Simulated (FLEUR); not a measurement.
**CeIn3: cost and accuracy of the basis cutoff**

Wanted: the cheapest choice of the basis cutoff that holds the magnetic results of CeIn3.

Method: PBE with U = 6.7 eV, J = 0.7 eV on Ce f; all-electron FLAPW, Dirac cores, scalar-relativistic bands, in FLEUR MaX-R8.1.

This is a report of a sequence of runs, with most program output left out.

### 1. The starting structure

Symmetry: Pm-3m, No. 221, cubic system. Conventional cell: a = 4.691 Å, b = 4.691 Å, c = 4.691 Å, α = 90.00°, β = 90.00°, γ = 90.00°. Ce has 12 In at 3.32 Å nearest. In has 4 Ce at 3.32 Å and 8 In at 3.32 Å nearest. Farther neighbours are not listed.

### 2. Rung 1 (Kmax 2.16 1/bohr), start ferro +

The ladder starts at a small basis and climbs, to see from where on the results stand still.

The file n_mmp_mat seeds the f occupations with whole cubic orbitals by Hund's first rule, so that the U acts from the first pass. inpgen writes inp.xml from crystal.txt; cutoffs, mixing, functional, smearing and local orbitals are then set in the file. The k list default-1 (kpts.xml, not shown) is a Γ-centred 6×6×6 mesh; where the ranks do not divide the number of points, some are split in two of half the weight.

The input, inp.xml:

```
<?xml version="1.0" encoding="UTF-8" standalone="no"?>
<fleurInput fleurInputVersion="0.39">
   <comment>
      CeIn3
   </comment>
   <calculationSetup>
      <cutoffs Kmax="2.16" Gmax="6.5" GmaxXC="6.5" numbands="0"/>
      <scfLoop itmax="130" minDistance="0.0001" maxIterBroyd="15" imix="Anderson" alpha="0.05" precondParam="0.0" spinf="2.0" sdNocoIR="T"/>
      <coreElectrons ctail="T" frcor="F" kcrel="0" coretail_lmax="0"/>
      <xcFunctional name="pbe" relativisticCorrections="F"/>
      <magnetism jspins="2"/>
      <soc l_soc="F" theta="0.0" phi="0.0" spav="F"/>
      <expertModes spex="0" secvar="F"/>
      <geometryOptimization l_f="F" forcealpha="1.0" forcemix="BFGS" epsdisp="0.00001" epsforce="0.00001"/>
      <ldaU l_linMix="F" mixParam="0.05" spinf="1.0"/>
   </calculationSetup>
   <cell>
      <bzIntegration valenceElectrons="51.0" mode="hist" fermiSmearingEnergy="0.00183747">
         <kPointListSelection listName="default-1"/>
         <xi:include xmlns:xi="http://www.w3.org/2001/XInclude" href="kpts.xml"> </xi:include>
      </bzIntegration>
      <xi:include xmlns:xi="http://www.w3.org/2001/XInclude" href="sym.xml"> </xi:include>
      <bulkLattice scale="1.0">
         <bravaisMatrix>
            <row-1>    8.8642139217062041     0.0000000000000000     0.0000000000000000</row-1>
            <row-2>    0.0000000000000000     8.8642139217062041     0.0000000000000000</row-2>
            <row-3>    0.0000000000000000     0.0000000000000000     8.8642139217062041</row-3>
         </bravaisMatrix>
      </bulkLattice>
   </cell>
   <atomSpecies>
      <species name="Cerium (Ce1.000" element="Ce" atomicNumber="58">
         <mtSphere radius="2.8" gridPoints="925" logIncrement="0.014"/>
         <atomicCutoffs lmax="10" lnonsphr="8"/>
         <electronConfig flipSpins="F">
            <coreConfig>(1s1/2) (2s1/2) (2p1/2) (2p3/2) (3s1/2) (3p1/2) (3p3/2) (4s1/2) (3d3/2) (3d5/2) (4p1/2) (4p3/2) (4d3/2) (4d5/2)</coreConfig>
            <valenceConfig>(5s1/2) (5p1/2) (5p3/2) (6s1/2) (5d3/2) (5d5/2) (4f5/2) (4f7/2)</valenceConfig>
            <stateOccupation state="(5d3/2)" spinUp="0.2" spinDown="0.2"/>
            <stateOccupation state="(5d5/2)" spinUp="0.3" spinDown="0.3"/>
            <stateOccupation state="(4f5/2)" spinUp="0.4285714285714" spinDown="0.0"/>
            <stateOccupation state="(4f7/2)" spinUp="0.5714285714286" spinDown="0.0"/>
         </electronConfig>
         <energyParameters s="6" p="6" d="5" f="4"/>
         <ldaU l="3" U="6.7" J="0.7" l_amf="F"/>
         <lo type="SCLO" l="0" n="5" eDeriv="0"/>
         <lo type="SCLO" l="1" n="5" eDeriv="0"/>
      </species>
      <species name="Indium (In)" element="In" atomicNumber="49">
         <mtSphere radius="2.8" gridPoints="925" logIncrement="0.014"/>
         <atomicCutoffs lmax="10" lnonsphr="8"/>
         <electronConfig flipSpins="F">
            <coreConfig>(1s1/2) (2s1/2) (2p1/2) (2p3/2) (3s1/2) (3p1/2) (3p3/2) (4s1/2) (3d3/2) (3d5/2) (4p1/2) (4p3/2)</coreConfig>
            <valenceConfig>(5s1/2) (4d3/2) (4d5/2) (5p1/2) (5p3/2)</valenceConfig>
            <stateOccupation state="(5p1/2)" spinUp="0.166667" spinDown="0.166667"/>
            <stateOccupation state="(5p3/2)" spinUp="0.333333" spinDown="0.333333"/>
         </electronConfig>
         <energyParameters s="5" p="5" d="5" f="4"/>
         <lo type="SCLO" l="2" n="4" eDeriv="0"/>
      </species>
   </atomSpecies>
   <atomGroups>
      <atomGroup species="Cerium (Ce1.000">
         <relPos label="                   1">.0000000000 .0000000000 .0000000000</relPos>
         <force calculate="T" relaxXYZ="TTT"/>
      </atomGroup>
      <atomGroup species="Indium (In)">
         <relPos label="                   2">.0000000000 1.000/2.000 1.000/2.000</relPos>
         <relPos label="                   3">1.000/2.000 .0000000000 1.000/2.000</relPos>
         <relPos label="                   4">1.000/2.000 1.000/2.000 .0000000000</relPos>
         <force calculate="T" relaxXYZ="TTT"/>
      </atomGroup>
   </atomGroups>
   <output dos="F" band="F" slice="F">
      <bandDOS minEnergy="-.5*Htr" maxEnergy="0.5*Htr" sigma="0.015" storeEVData="T"/>
      <plotting iplot="0" polar="F">
         <plot TwoD="T" vec1="  1.0  0.0  0.0" vec2="  0.0  1.0  0.0" vec3="  0.0  0.0  1.0" zero="  0.0  0.0  0.0" file="plot"/>
      </plotting>
      <moessbauerParams electricFieldGradient="F" isomerShift="F" coreHyperfine="F" valenceHyperfine="F"/>
   </output>
</fleurInput>
```

The input, crystal.txt:

```
CeIn3
&input film=F cartesian=F /
4.69074000000  0.00000000000  0.00000000000
0.00000000000  4.69074000000  0.00000000000
0.00000000000  0.00000000000  4.69074000000
1.8897261246
1.0 1.0 1.0

4
58 0.00000000000  0.00000000000  0.00000000000 : 1.000
49 0.00000000000  0.50000000000  0.50000000000
49 0.50000000000  0.00000000000  0.50000000000
49 0.50000000000  0.50000000000  0.00000000000

&kpt div1=6 div2=6 div3=6 gamma=T /
```

Started as:

```sh
$ OMP_NUM_THREADS=1 inpgen -f crystal.txt > inpgen.log  # inp.xml is then edited as shown
$ OMP_NUM_THREADS=1 mpirun -n 4 fleur_MPI > fleur.log
```

Run time: 18 s. Hardware: 4 MPI ranks of Arm Neoverse N1, shared host; peak memory 0.25 GiB.

Spin moment in the muffin-tin sphere by atom:

```
atom  spin moment in the muffin-tin sphere (μB)
 Ce1                                      0.959
 In2                                     -0.003
 In3                                     -0.003
 In4                                     -0.003
```

Read from the output:

```
free energy                                                       : -721510.9781 eV
program's band gap on this mesh (in a metal only a level spacing) : 0.01086 eV
magnetization                                                     : 1.067 μB
final state                                                       : ferromagnetic
```

After 15 cycles the largest moment stands at 0.959 μB.

### 3. Rung 2 (Kmax 2.7 1/bohr), start ferro +

Changes to inp.xml since step 2:

```diff
@@ -6,3 +6,3 @@
    <calculationSetup>
-      <cutoffs Kmax="2.16" Gmax="6.5" GmaxXC="6.5" numbands="0"/>
+      <cutoffs Kmax="2.7" Gmax="8.1" GmaxXC="8.1" numbands="0"/>
       <scfLoop itmax="130" minDistance="0.0001" maxIterBroyd="15" imix="Anderson" alpha="0.05" precondParam="0.0" spinf="2.0" sdNocoIR="T"/>
```

crystal.txt is that of step 2.

Elapsed: 23 s, on 4 MPI ranks; peak memory 0.26 GiB; 91 s of CPU time.

Spin moment in the muffin-tin sphere by atom:

```
atom  spin moment in the muffin-tin sphere (μB)
 Ce1                                       1.02
 In2                                       0.00
 In3                                       0.00
 In4                                       0.00
```

This step gave:

| Item | Value |
| --- | --- |
| free energy | -721518.0448 eV |
| program's band gap on this mesh (in a metal only a level spacing) | 0.09480 eV |
| magnetization | 1.062 μB |
| final state | ferromagnetic |

The largest moment moves by +0.06 μB from rung 1, at 1.2 times its CPU time.

### 4. Rung 3 (Kmax 3.24 1/bohr), start ferro +

Changes to inp.xml since step 3:

```diff
@@ -6,3 +6,3 @@
    <calculationSetup>
-      <cutoffs Kmax="2.7" Gmax="8.1" GmaxXC="8.1" numbands="0"/>
+      <cutoffs Kmax="3.24" Gmax="9.7" GmaxXC="9.7" numbands="0"/>
       <scfLoop itmax="130" minDistance="0.0001" maxIterBroyd="15" imix="Anderson" alpha="0.05" precondParam="0.0" spinf="2.0" sdNocoIR="T"/>
```

crystal.txt is that of step 3.

Wall time 39 s (4 MPI ranks); peak memory 0.25 GiB.

Read from the output:

| Item | Value |
| --- | --- |
| free energy | -721518.8095 eV |
| program's band gap on this mesh (in a metal only a level spacing) | 0.09392 eV |
| magnetization | 1.059 μB |
| final state | ferromagnetic |
| largest moment | 1.020 μB |

The largest moment is that of rung 2, at 1.7 times its CPU time.

### 5. Rung 4 (Kmax 3.78 1/bohr), start ferro +

Changes to inp.xml since step 4:

```diff
@@ -6,3 +6,3 @@
    <calculationSetup>
-      <cutoffs Kmax="3.24" Gmax="9.7" GmaxXC="9.7" numbands="0"/>
+      <cutoffs Kmax="3.78" Gmax="11.3" GmaxXC="11.3" numbands="0"/>
       <scfLoop itmax="130" minDistance="0.0001" maxIterBroyd="15" imix="Anderson" alpha="0.05" precondParam="0.0" spinf="2.0" sdNocoIR="T"/>
```

crystal.txt is that of step 4.

It took 68 s on 4 MPI ranks; peak memory 0.3 GiB.

This step gave:

```yaml
free_energy: -721518.8909 eV
program_s_band_gap_on_this_mesh_in_a_metal_only_a_level_spacing: 0.09378 eV
magnetization: 1.059 μB
final_state: ferromagnetic
largest_moment: 1.020 μB
```

The largest moment is that of rung 3, at 1.8 times its CPU time.

### 6. Rung 5 (Kmax 4.32 1/bohr), start ferro +

Changes to inp.xml since step 5:

```diff
@@ -6,3 +6,3 @@
    <calculationSetup>
-      <cutoffs Kmax="3.78" Gmax="11.3" GmaxXC="11.3" numbands="0"/>
+      <cutoffs Kmax="4.32" Gmax="13.0" GmaxXC="13.0" numbands="0"/>
       <scfLoop itmax="130" minDistance="0.0001" maxIterBroyd="15" imix="Anderson" alpha="0.05" precondParam="0.0" spinf="2.0" sdNocoIR="T"/>
```

crystal.txt is that of step 5.

Wall time 2.4 min (4 MPI ranks); peak memory 0.4 GiB.

This step gave:

| Property | Result |
| --- | --- |
| free energy | -721518.9010 eV |
| program's band gap on this mesh (in a metal only a level spacing) | 0.09379 eV |
| magnetization | 1.059 μB |
| final state | ferromagnetic |
| largest moment | 1.020 μB |

The largest moment is that of rung 4, at 2.2 times its CPU time.

### 7. The rungs together

Ladder, by row:

```
rung  Kmax (1/bohr)  state from the first start  moment, first (μB)  CPU time (s), all starts
   1           2.16               ferromagnetic              0.9594                     73.47
   2            2.7               ferromagnetic               1.017                     91.05
   3           3.24               ferromagnetic                1.02                     154.1
   4           3.78               ferromagnetic                1.02                       270
   5           4.32               ferromagnetic                1.02                     584.4
```

### 8. Outcome

```json
{"range of the moment in the table, first start": "0.959 to 1.02 μB", "range of CPU time": "73 s to 9.7 min", "first rung from which all stay within 0.03 μB of the last": "2"}
```

In words: From rung 2 on the result stays within 0.0034 μB of the last rung, inside the margin of 0.03 μB set for it, at 16 % of the last rung's cost. Only the parallel order fits this cell, so the ladder says nothing of other orders. Open f shells have many stationary orbital fillings, so the state need not be the lowest, and spin-only moments miss the orbital part.

[Logs and program files are shortened in this print: banners, set-up blocks, solver, clock and traceback lines can be left out without a mark of their own.]

[Logs are printed without paths, hosts, clocks, repeated set-up lines and the standing remarks that a program may print on its own settings, such as how far it seeks lower states.]

[Hosts, paths, dates, database ids (printed as entryN), source tags and the programs' standing remarks are cut or masked in the printed files.]

[Where a cell is said to come from a database of computed structures, the database is the Materials Project.]
